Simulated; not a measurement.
# SrAl2S4 (Cccm): H_i (bond centre, by S), q = +1, part 2 of 2

Aim: the structure, spin and electronic states of H_i (bond centre, by S) in SrAl2S4 (Cccm) with charge +1. The model is a cell of 56 host atoms with 1 H put in.

Plane-wave PAW DFT, PBEsol; relaxation and single points of a defect supercell at fixed charge in a uniform background.

So far: The starting structure; Relaxation, PBEsol.

## 3. Single point

Level of this step: plane-wave PAW DFT, PBEsol; single point of a charged defect supercell on the structure relaxed with PBEsol.

The relaxed structure is kept and the sampling changed to a 2×2×2 shifted mesh. This run also reports how far each state near the gap is spread.

The sampling is now a 2×2×2 shifted mesh.

File qp1.point/input.yaml:

```yaml
crystal:
  checkpoint: "../qp1.relax.run"
  host: checkpoint
total_charge: 1
basis:
  ecutwfc: 420
  xc_grid: 2
hamiltonian:
  xc: pbesol
kpoints:
  mp_grid: { grid: [2, 2, 2], shift: [0.5, 0.5, 0.5] }
scf:
  occupations: { method: fermi_dirac, width: 0.01 }
  max_iter: 100
output:
  forces: true
  eigenvalues: true
  charged_corrections:
    epsilon: [5.15, 4.65, 4.64]
    static_epsilon: [9.32, 8.46, 7.92]
    defect_position: [0.351651, 0.648349, 0.484073]
  eigenstates: { localisation: true }
  populations: true
  band_densities: [{ bands: [v1, v1] }, { bands: [c1, c1] }]
  write_density: true
  write_potential: true
  volumetric_format: npy
  elf: true
checkpoint:
  read: "../qp1.relax.run"
  write: "../qp1.point.run"
  compress: false
  write_wavefunctions: false
  write_every: 100000
```

Launch:

```console
dft run input.yaml --threads 4 --pin off --max-ram 7536MiB --backend cpu --events-out ev --progress --plain --runs-dir out
```

Numbers of over 12 decimals in the logs are rounded to 6 here.

What it wrote:

```text
[...]
crystal.checkpoint: the structure is that of <dir>, a `relax` run, at its step 22: its result, under pbesol at a charge of 1 e; 57 atoms read, 0 with a starting moment; crystal.structure_sha256 for this input is
[...]
Crystal: 57 atoms, lattice volume = 1277.713 Å³
Basis set: ecut = 420 eV, 24919 PW (Γ), exchange–correlation on 200×162×160 points (8 copies of the dense FFT grid, shifted against one another)
Bands: 217, of which v1, the nominal top of the filled ones, is band 160 counted from 1 (159 counted from 0)
Symmetry: 1 space group operations
[...]
k-points: 4 of 8 (time reversal used)
[...]
Stability of the state it starts from, as read at its close in the unpolarized treatment: not read negative (Ritz values of 1 − χ₀K, real part plus size of imaginary part, from 1.1 to 1.4, by its mixing steps under no symmetry)
[...]
iter 1 solved again at ethr=5.36e-7 eV; its pass at ethr=3.10e-3 eV (dr2=1.72e-3 eV) is discarded
[...]
SCF iter   6: F=-64750.549434 eV  HF=-64750.549434 eV  |F-HF|=2.13e-8  |Δ(HF+E_count)|=   1.79e-7  Δρ=5.80e-7  dr2=9.84e-9  ethr=3.13e-11  ⟨swp⟩=10.2  Hψ=5782  notcnv=0
SCF 1 converged in 6 iterations: F = -64750.549434 eV  dr2 = 9.84e-9
[...]
SCF converged after 6 iterations
Free energy (F): -64750.549434 eV
[...]
Internal energy: -64750.549434 eV  (E = F + TS)
E sigma→0 (E₀):  -64750.549434 eV
Fermi energy:    6.233447 eV
[...]
--- Forces (eV/Å), atoms counted from 1 ---
  atom   1  Sr     0.00024021    -0.00325085    -0.00280409
  atom   2  Sr    -0.00536724    -0.00066234     0.00726592
  [... 7 atoms left out ...]
  atom  10  Al    -0.00305864     0.02703870    -0.00152600
  [... 2 atoms left out ...]
  atom  13  Al    -0.00260308    -0.01457322     0.00998301
  [... 12 atoms left out ...]
  atom  26  S      0.01658750     0.02083733     0.00034165
  [... 2 atoms left out ...]
  atom  29  S     -0.03809067    -0.01871570    -0.00184082
  [... 1 atom left out ...]
  atom  31  S     -0.03813854    -0.00891176    -0.00224309
  [... 9 atoms left out ...]
  atom  41  S     -0.02039167     0.00382658     0.00692078
  [... 5 atoms left out ...]
  atom  47  S      0.03238905     0.00765046     0.01049965
  [... 2 atoms left out ...]
  atom  50  S      0.02073438    -0.00668337    -0.00850884
  [... 2 atoms left out ...]
  atom  53  S     -0.01739743    -0.00010191    -0.01247709
  [... 3 atoms left out ...]
  atom  57  H      0.02096579     0.00752958    -0.00455259
  max |Σ_I F_I| component: 1.89e-5 eV/Å
[...]
F Makov-Payne    = n/a  (the rows are of the electrons' constant alone; dft place-levels tells what screens the charge)
[...]
--- Band table (eV) ---
[...]
[... further k-points left out ...]
--- Löwdin populations: 57 sites ---
  site symbol       q [e]
     0     Sr      8.3189
     1     Sr      8.3275
  [... 7 atoms left out ...]
     9     Al      2.4261
  [... 2 atoms left out ...]
    12     Al      2.4492
  [... 12 atoms left out ...]
    25      S      6.3871
  [... 2 atoms left out ...]
    28      S      6.5236
  [... 1 atom left out ...]
    30      S      6.5439
  [... 9 atoms left out ...]
    40      S      6.5636
  [... 5 atoms left out ...]
    46      S      6.5512
  [... 2 atoms left out ...]
    49      S      6.5637
  [... 2 atoms left out ...]
    52      S      6.5509
  [... 3 atoms left out ...]
    56      H      0.8693
  spilling = 0.012197 (of n_electrons = 320.000000)
--- Band densities, each state counted as filled ---
  window                                       electrons  max residual (eV)  cut levels
  bands: [v1, v1]                               2.000000             3.3e-9           0
  bands: [c1, c1]                               2.000000             4.8e-4           0
```

Elapsed: 39 s, on 4 threads of Intel Xeon 6975P-C (Granite Rapids), shared host; peak memory 4.9 GiB.

Reading the cycles: dr2 is the Hartree energy of the density residual (eV), the measure of convergence; HF is the Harris–Foulkes estimate of the energy, which meets the free energy F at convergence.

Under PBEsol at a 2×2×2 shifted mesh the largest force component on this structure is 0.04 eV/Å.

From eigenstates.tsv, first k-point; energies on the run's zero. The participation number counts the atoms that a state is spread over, of 57; bands count from 0.

| spin | band | energy (eV) | occupation | participation | largest share on | share |
| --- | --- | --- | --- | --- | --- | --- |
| both | 154 | 4.093 | 2.00 | 24.5 | S43 | 0.06 |
| both | 155 | 4.190 | 2.00 | 19.1 | S25 | 0.10 |
| both | 156 | 4.220 | 2.00 | 36.0 | S55 | 0.04 |
| both | 157 | 4.310 | 2.00 | 29.9 | S42 | 0.06 |
| both | 158 | 4.341 | 2.00 | 27.0 | S37 | 0.07 |
| both | 159 | 4.418 | 2.00 | 19.8 | S40 | 0.07 |
| both | 160 | 8.011 | 0.00 | 12.4 | Al12 | 0.17 |
| both | 161 | 8.379 | 0.00 | 31.8 | Al10 | 0.08 |
| both | 162 | 8.400 | 0.00 | 43.3 | Al10 | 0.05 |
| both | 163 | 8.490 | 0.00 | 44.1 | Al10 | 0.06 |
| both | 164 | 8.601 | 0.00 | 46.3 | Al18 | 0.04 |

Under PBEsol at the first k-point of a 2×2×2 shifted mesh, the highest filled state is spread over 20 of 57 atoms, and the lowest empty one, 3.59 eV above it, is spread over 12 of 57 atoms.

Löwdin populations of the atoms near the centre, and their excess over far atoms of the same element, which can also hold differences between inequivalent host sites (the log counts sites from 0):

| atom | distance from the centre (Å) | electrons | excess |
| --- | --- | --- | --- |
| S26 | 1.11 | 6.387 | -0.171 |
| Al13 | 1.14 | 2.449 | 0.006 |
| H57 | 1.78 | 0.869 | - |
| S29 | 2.75 | 6.524 | -0.035 |
| S53 | 2.96 | 6.551 | -0.008 |
| S47 | 2.97 | 6.551 | -0.007 |
| Al10 | 3.37 | 2.426 | -0.017 |
| S31 | 3.61 | 6.544 | -0.015 |

Smooth density of the highest filled band in the ac plane at fractional y = 0.648, through the centre, with atoms of Sr and Al and S within 0.45 Å of it.

Ten even steps from '0' (0.00 × 1e-2 Å⁻³) to '9' (3.47 × 1e-2 Å⁻³), each cell a mean:
```
00000000000000000000000000000000002321000
00000000000000000000000000000000000111000
00000000000000000000000000000000000000000
00000000000000000000000000000000000000000
00000000000000000000000000000000000000000
11100000000000000000000000000000000000000
11221000000000000000000000000000000000011
33332100000000000000000000000000122100002
24443100000111000000000000000000147620000
01232100000011000000000000000000113983000
00011000000000001000000000000000243155200
00000000000000001100000000000000135412100
00000000000000000000000000000000002320000
00000000000000000000000000000000000110000
00000000000000000000000000000000000000000
00000000000000000000000000000000000000000
00000000000000000000000000000000000000000
01000000000000000000000000000000000000000
11110000000000000000000000000000000000011
33211000000000000000001210000000122100002
24320000000000000000001221000001258730000
01221000000000000000000011000001224993100
00000000000000000000000000000000254165200
00000000000000000000000000000000136522210
```
Columns run along a (14.7 Å), rows up along c (11.9 Å). Atoms in or near the plane, at fractional coordinates: Sr at (0.13, 0.37), Sr at (0.12, 0.87), Al at (0.38, 0.38), Al at (0.38, 0.88), Al at (0.87, 0.37), Al at (0.87, 0.87), S at (0.33, 0.09), S at (0.34, 0.58), S at (0.84, 0.07), S at (0.84, 0.57).

Smooth density of the lowest empty band in the ac plane at fractional y = 0.648, through the centre, with atoms of Sr and Al and S within 0.45 Å of it.

Ten steps, logarithmic in the rise over the least value, from '0' (0.00 × 1e-2 Å⁻³) to '9' (3.00 × 1e-2 Å⁻³), each cell a mean:
```
01231133334555542111100000000001000011000
22233223333444454310000000000001100000001
34542322333222234542100000000001110000011
23454342222211123444210000000000111000111
12233343112222211344432000000000011111111
01111122112333221134664210000000000111100
01000011002444322113687631000000000000000
01100011101467642212579852000001110000000
00000011110368875211246763100000121000000
00000001111035787421113443100000121000000
00000000011103577631000111100000122211000
00000000011222567631000000000011112322100
11000001123433455431000000000011110111001
12211012345664344421000000000011110010000
11211023456887544431000000000001111112211
10012124556899975432110000000000111113332
10012212456789998642221100000000001223443
10011220134578898752444211000000000123333
00121111001346677652466421110000000001111
12332111111123455542366521111111100000000
12332100001232112321246530111111111000000
11211000000123443100024431011111110110000
00000111222222355420012222100000011122100
11100122334454324431101111100000001122100
```
Columns run along a (14.7 Å), rows up along c (11.9 Å). Atoms in or near the plane, at fractional coordinates: Sr at (0.13, 0.37), Sr at (0.12, 0.87), Al at (0.38, 0.38), Al at (0.38, 0.88), Al at (0.87, 0.37), Al at (0.87, 0.87), S at (0.33, 0.09), S at (0.34, 0.58), S at (0.84, 0.07), S at (0.84, 0.57).

ELF in the ac plane at fractional y = 0.648, through the centre, with atoms of Sr and Al and S within 0.45 Å of it. It is the smooth field of the valence electrons, not physical close to the nuclei.

Values, 13 rows by 16 columns, each cell a mean:
```
0.51 0.72 0.26 0.12 0.26 0.44 0.75 0.49 0.06 0.02 0.02 0.08 0.21 0.54 0.80 0.46
0.31 0.61 0.68 0.18 0.36 0.20 0.14 0.24 0.04 0.00 0.01 0.05 0.23 0.08 0.22 0.24
0.45 0.42 0.76 0.30 0.10 0.24 0.29 0.73 0.49 0.12 0.01 0.03 0.07 0.14 0.32 0.73
0.82 0.65 0.15 0.21 0.52 0.22 0.14 0.69 0.82 0.65 0.10 0.30 0.46 0.20 0.23 0.78
0.84 0.87 0.46 0.35 0.90 0.71 0.36 0.33 0.85 0.88 0.40 0.31 0.83 0.80 0.41 0.38
0.36 0.73 0.48 0.10 0.71 0.41 0.64 0.29 0.40 0.77 0.42 0.11 0.66 0.39 0.78 0.32
0.30 0.37 0.10 0.07 0.30 0.81 0.78 0.51 0.06 0.13 0.08 0.06 0.32 0.78 0.82 0.52
0.48 0.72 0.54 0.11 0.28 0.14 0.45 0.27 0.04 0.00 0.01 0.08 0.22 0.20 0.56 0.33
0.21 0.64 0.77 0.26 0.18 0.19 0.19 0.50 0.19 0.02 0.00 0.03 0.17 0.13 0.17 0.41
0.73 0.35 0.40 0.19 0.16 0.09 0.31 0.82 0.76 0.39 0.03 0.14 0.14 0.10 0.38 0.84
0.83 0.81 0.23 0.35 0.83 0.63 0.18 0.58 0.82 0.82 0.25 0.37 0.78 0.58 0.18 0.62
0.71 0.88 0.49 0.22 0.77 0.57 0.73 0.22 0.72 0.88 0.49 0.21 0.77 0.57 0.72 0.23
0.14 0.35 0.25 0.07 0.48 0.72 0.82 0.51 0.14 0.46 0.24 0.06 0.49 0.61 0.77 0.46
```
Columns run along a (14.7 Å), rows up along c (11.9 Å). Atoms in or near the plane, at fractional coordinates: Sr at (0.13, 0.37), Sr at (0.12, 0.87), Al at (0.38, 0.38), Al at (0.38, 0.88), Al at (0.87, 0.37), Al at (0.87, 0.87), S at (0.33, 0.09), S at (0.34, 0.58), S at (0.84, 0.07), S at (0.84, 0.57).

From the caveats of place-levels on the PBEsol run of this state at a 2×2×2 shifted mesh, each cut to its opening words:

- charge +1: it parts from the run at its places by a charge that spreads by about 2.8 Å along one vector (1.6 Å or more is wide), by its potential at epsilon [5.15, 4.65, [...]
- charge +1: the far atoms show a dipole or second moment of the defect's charge, for which the correction takes or leaves out 0.355 eV: further moments aren't read, and [...]
- charge +1: its displacements don't fall off away from the defect: farther atoms stand 0.044 Å off the host's places

## 4. Results

| Property | Result |
| --- | --- |
| charge | +1 |
| total moment | none, the run has no spin polarisation |
| energy gained in the first finished relaxation of this state as set up | 6.74 eV, from the start as set up |
| largest displacement from the places given at the start | 1.79 Å |
| neighbours of H57 | S 1.38, S 2.21, Al 2.58, Al 2.61, S 3.25, S 3.30 Å |
| highest filled state at the first k-point | spread over 20 of 57 atoms |
| lowest empty state at the first k-point | 3.59 eV above it, spread over 12 of 57 atoms |

What this shows: At charge +1 the cell relaxes by 6.74 eV from its start (a figure that depends in part on that start) in its first finished relaxation; after the last one (PBEsol) atoms stand up to 1.79 Å from the places given at the start; at the first k-point the highest filled state is spread over 20 of 57 atoms and the lowest empty one lies 3.59 eV above it. place-levels (PBEsol) holds charge +1 at 0 μB, and puts (+1/0) at 2.97 eV (no change of the lowest state) above the valence top, with a gap of 3.80 eV. The energy fell by 6.744 eV from the randomly displaced start; against the sites as typed, H57 ends farthest off, by 1.79 Å, once the mean shift is taken out. H57 ends 1.78 Å from where it was put, so the defect's name tells the start alone. Against a neutral run at the same places, place-levels reads the difference in charge as wide (2.78 Å where it is widest against the cell, wide from 1.60 Å); the carrier so read can be that of either run. Keep in mind: PBEsol makes the gap too small and tends to spread out bound carriers.

[Logs are printed without paths, hosts, clocks, repeated set-up lines and the standing remarks that a program may print on its own settings, such as how far it seeks lower states.]

[Hosts, paths, dates, database ids (printed as entryN), source tags and the programs' standing remarks are cut or masked in the printed files.]

[A defect's name tells the site on which it was built; relaxed atoms can leave that site.]

[For some hosts the program warned that the k-mesh of the response run may be too coarse for force constants and the static dielectric constant; such warnings are not shown here.]
